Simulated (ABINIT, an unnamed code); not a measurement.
# Do two plane-wave codes agree on SnS2 (Berndtite-2T)?, part 2 of 2

Wanted: a cross-check of GW on SnS2 (Berndtite-2T) between programs and kinds of potentials.

ABINIT 10.8.3 and the unnamed code; PBE and many-body steps on it, plane waves. Known limits of the many-body steps: not at the basis limit; no spin-orbit coupling; coarse k mesh.

So far. Step 4 (ABINIT, norm-conserving, Godby-Needs plasmon pole): The gap on the mesh goes from 1.73 eV to 2.75 eV, a correction of +1.02 eV. Step 5 (unnamed code, norm-conserving, Godby-Needs plasmon pole): Against G0W0 in ABINIT (3×3×4 mesh, 193 bands, screening to 176.9 eV, Godby-Needs plasmon pole), the gap moves by −0.121 eV.

The database entry behind the starting cell differs from later determinations by our own check (c about 0.5 % short), so it need not match the best structure at ambient conditions.

**6. The unnamed code, PAW, contour deformation**

This step: G0W0 on PBE, plane waves, PAW; PAW set soft_1.

File input.yaml:

```yaml
crystal:
  lattice:
    - [3.639, 0.0, 0.0]
    - [-1.8195, 3.1514664444, 0.0]
    - [0.0, 0.0, 5.868]
  atoms:
    - { symbol: Sn, position: [0.0, 0.0, 0.0] }
    - { symbol: S, position: [0.3333333333, 0.6666666667, 0.25] }
    - { symbol: S, position: [0.6666666667, 0.3333333333, 0.75] }
kpoints:
  mp_grid: { grid: [3, 3, 4] }
hamiltonian:
  xc: pbe
  pseudopotentials: { kind: paw, paw: { folder: soft_1 } }
scf:
  occupations: { method: fixed }
gw:
  n_empty_bands: 176
  ecut_chi: 176.87
  qp_bands: [v2, c2]
  qp_kpoints: [[0.0, 0.0, 0.0], [-0.3333333333333, 0.0, 0.25]]
  screening: { model: contour_deformation }
```

On the command line:

```sh
> dft run input.yaml --threads 8 --pin off --max-ram 14745MiB --backend cpu --events-out ev --progress --plain --runs-dir out
```

Numbers of over 12 decimals in the logs are rounded to 6 here.

Output:

```text
[...]
Crystal: 3 atoms, lattice volume = 67.295 Å³
Basis set: ecut = 420 eV, 1315 PW (Γ)
Bands: 17, of which v1, the nominal top of the filled ones, is band 13 counted from 1 (12 counted from 0)
Symmetry: 12 space group operations
[...]
k-points: 10 of 36
[...]
SCF iter   1: F=—  HF=-7829.394938 eV  |F-HF|=—  |Δ(HF+E_count)|=         —  Δρ=3.46e-2  dr2=9.47e-1  ethr=3.10e-3  ⟨swp⟩=5.0  Hψ=838  notcnv=0  defer=17
[...]
SCF iter   8: F=-7829.155298 eV  HF=-7829.155298 eV  |F-HF|=6.49e-8  |Δ(HF+E_count)|=   4.86e-7  Δρ=7.55e-6  dr2=5.20e-8  ethr=3.85e-10  ⟨swp⟩=6.0  Hψ=962  notcnv=0
SCF 1 converged in 8 iterations: F = -7829.155298 eV  dr2 = 5.20e-8
[...]
NSCF: frozen V_eff on 10 k-points
G₀W₀ screening: q 1/10
[... further progress lines ...]
[...]
SCF converged after 8 iterations
Free energy (F): -7829.155298 eV
[...]
Internal energy: -7829.155298 eV  (E = F + TS)
E sigma→0 (E₀):  -7829.155298 eV
Fermi energy:    6.741555 eV
[...]
--- Band table (eV; the first three rows and the last of 10) ---
  k-point 0: bands = [... 9 lower, 6.0816, 6.3649, 6.3649, 6.7416, 8.6927, 10.3588, 12.1407, 12.1407]
  k-point 1: bands = [... 9 lower, 6.0302, 6.0302, 6.4422, 6.4422, 9.3862, 10.4036, 12.0047, 12.0047]
  k-point 2: bands = [... 9 lower, 5.9934, 5.9934, 6.5053, 6.5053, 9.8507, 10.4413, 11.8772, 11.8772]
  k-point 9: bands = [... 9 lower, 2.6125, 3.1014, 6.3836, 6.3836, 9.8113, 12.0773, 12.0773, 13.8062]
--- G₀W₀: contour deformation, 6 samples at zero and on the imaginary axis and 1 off it, 36 q-points, 176 empty bands' worth ---
[...]
0    12      6.3649   -18.7258     2.2813   -15.9355  0.7302     5.8499     5.8560  root
     0    13      6.7416   -18.2429     1.9336   -15.7856  0.7452     6.2142     6.2178  root
     0    14      8.6927   -11.4854    -3.8154   -15.5881  0.7828     8.9806     8.9800  root
     0    15     10.3588    -7.4907    -4.4605   -12.1937  0.7866    10.6019    10.6013  root
     4    12      5.9041   -17.9224     2.3495   -15.0144  0.7284     5.3370     5.3457  root
     4    13      6.3328   -18.4908     2.2379   -15.7297  0.7314     5.8034     5.8096  root
     4    14      8.4571   -10.5472    -3.6491   -14.4863  0.7738     8.7479     8.7472  root
     4    15     11.6153    -7.6565    -4.5875   -12.5082  0.7761    11.8796    11.8793  root
```

It took 22 s on 8 threads of Arm Neoverse N1, shared host; peak memory 0.75 GiB; 2.1 min of CPU time.

Numbers from this step:

* G0W0 gap on the points computed: 2.529 eV
* starting gap on the mesh: 1.716 eV
* Z at the valence top: 0.7452
* Z at the conduction bottom: 0.7738
* k of the valence top: 0, 0, 0
* k of the conduction bottom: 0, 0.3333, 0.25
* gap by the linearised equation: 2.534 eV

Against G0W0 in ABINIT (3×3×4 mesh, 193 bands, screening to 176.9 eV, Godby-Needs plasmon pole), the gap moves by −0.221 eV.

**7. The unnamed code, norm-conserving, contour deformation**

This step: G0W0 on PBE, plane waves, norm-conserving pseudopotentials.

input.yaml: that of step 6 with these lines changed.

```diff
@@ -13,3 +13,3 @@
   xc: pbe
-  pseudopotentials: { kind: paw, paw: { folder: soft_1 } }
+  pseudopotentials: { kind: nc, accuracy: stringent }
 scf:
@@ -22 +22,4 @@
   screening: { model: contour_deformation }
+  pair_densities: pseudo
+basis:
+  ecutwfc: 1034.03
```

Output:

```text
[...]
Crystal: 3 atoms, lattice volume = 67.295 Å³
Basis set: ecut = 1034.03 eV, 5155 PW (Γ)
Bands: 21, of which v1, the nominal top of the filled ones, is band 17 counted from 1 (16 counted from 0)
Symmetry: 12 space group operations
[...]
k-points: 10 of 36
[...]
0    18      9.5825    -9.1402    -3.7990   -13.1128  0.7811     9.7562     9.7559  root
     0    19     11.2612    -6.2963    -4.4662   -10.9669  0.7849    11.4660    11.4655  root
     4    16      6.7950   -16.0597     2.3593   -12.9966  0.7267     6.0769     6.0912  root
     4    17      7.2229   -16.4475     2.2601   -13.4978  0.7294     6.5218     6.5333  root
     4    18      9.3470    -8.9052    -3.6051   -12.6946  0.7725     9.5316     9.5313  root
     4    19     12.5184    -6.4308    -4.5859   -11.2088  0.7906    12.7093    12.7105  root
[key lines of the parts left out:]
SCF converged after 8 iterations
Free energy (F): -6628.611240 eV
Fermi energy:    7.635772 eV
```

Run time: 39 s. Hardware: 8 threads; peak memory 1.4 GiB; 3.9 min of CPU time.

Numbers from this step:

```yaml
g0w0_gap_on_the_points_computed: 2.606 eV
starting_gap_on_the_mesh: 1.711 eV
k_of_the_valence_top: 0, 0, 0
k_of_the_conduction_bottom: 0, 0.3333, 0.25
gap_by_the_linearised_equation: 2.613 eV
```

Against G0W0 in the unnamed code (3×3×4 mesh, 189 bands, screening to 176.87 eV, contour deformation), the gap moves by +0.076 eV.

**8. The runs together**

Times are wall times on the hardware named with each run. The host was busy with other work, so they are no guide to cost. A run's time includes the screening step that it read.

```
                                              run   mesh  bands  screening cutoff (eV)  DFT gap (eV)  gap on the mesh (eV)  direct (eV)  ε∞ used     time
ABINIT, norm-conserving, Godby-Needs plasmon pole  3×3×4    193                  176.9         1.733                 2.750        2.989    10.85        -
unnamed code, norm-conserving, Godby-Needs plasmon pole  3×3×4    193                 176.87         1.711                 2.629            -    10.59     33 s
                unnamed, PAW, contour deformation  3×3×4    189                 176.87         1.716                 2.529            -    10.61     22 s
    unnamed, norm-conserving, contour deformation  3×3×4    193                 176.87         1.711                 2.606            -    10.59     39 s
```

**9. Results**

```json
{"ABINIT, norm-conserving, Godby-Needs plasmon pole": "2.750 eV", "unnamed code, norm-conserving, Godby-Needs plasmon pole": "2.629 eV", "unnamed code, PAW, contour deformation": "2.529 eV", "unnamed code, norm-conserving, contour deformation": "2.606 eV", "known limits": "not at the basis limit; no spin-orbit coupling; coarse k mesh"}
```

unnamed code, norm-conserving, Godby-Needs plasmon pole lies −0.121 eV from ABINIT, norm-conserving, Godby-Needs plasmon pole; the starts differ by −0.021 eV and the shifts by −0.100 eV. The unnamed code, PAW, contour deformation lies −0.221 eV from ABINIT, norm-conserving, Godby-Needs plasmon pole; the starts differ by −0.017 eV and the shifts by −0.204 eV. The unnamed code solves the quasiparticle equation for its root while ABINIT linearises it; linearised, the unnamed code gives 2.534 eV, −0.216 eV from ABINIT. The unnamed code, norm-conserving, contour deformation lies −0.144 eV from ABINIT, norm-conserving, Godby-Needs plasmon pole; the starts differ by −0.021 eV and the shifts by −0.123 eV. The unnamed code solves the quasiparticle equation for its root while ABINIT linearises it; linearised, the unnamed code gives 2.613 eV, −0.137 eV from ABINIT. Rows with PAW differ in potentials and in the treatment of core-valence exchange; only pairs with norm-conserving files and the same frequency model test the programs themselves. The unnamed code builds its density on the GW mesh itself and its time holds the whole chain; ABINIT read a density from a denser mesh. Bands and cutoff are finite, so the gap is not at the basis limit. The miss can reach some tenths of an eV and take either sign; the mesh is an error of its own. In the G0W0 runs levels were corrected at 2 k points alone, so a gap called «on the mesh» is the least over those, and an edge elsewhere would be missed. A denser mesh or path gives a starting gap of 1.42 eV: the GW mesh misses a band edge, so its gaps are not the fundamental one. The 3×3×4 mesh is coarse for this cell (its supercell is 11 Å along the shortest edge). The RPA ε∞ on it, from the PBE start, is 6.60 and 12.58; such meshes misread the long-range screening, most where the gap is narrow. The many-body steps are scalar-relativistic: spin-orbit coupling is not in them.

[Paths, hosts, dates, memory and timing lines, banners, echoed tables and standing remarks are left out of the program output.]

[Logs are printed without paths, hosts, clocks, repeated set-up lines and the standing remarks that a program may print on its own settings, such as how far it seeks lower states.]

[Runs of the session that timed out or met a known fault of the program may be left out.]

[Hosts, paths, dates, database ids (printed as entryN), source tags and the programs' standing remarks are cut or masked in the printed files.]

[G0W0 gaps are taken among the corrected bands and points alone; a level outside them can change the order at an edge.]

[Where the unnamed code stands beside ABINIT at settings called matched, ABINIT's density can come from a denser mesh and the files from another edition; pairs whose starting gaps differed by over 0.03 eV were left out, so agreement reads better than it is.]
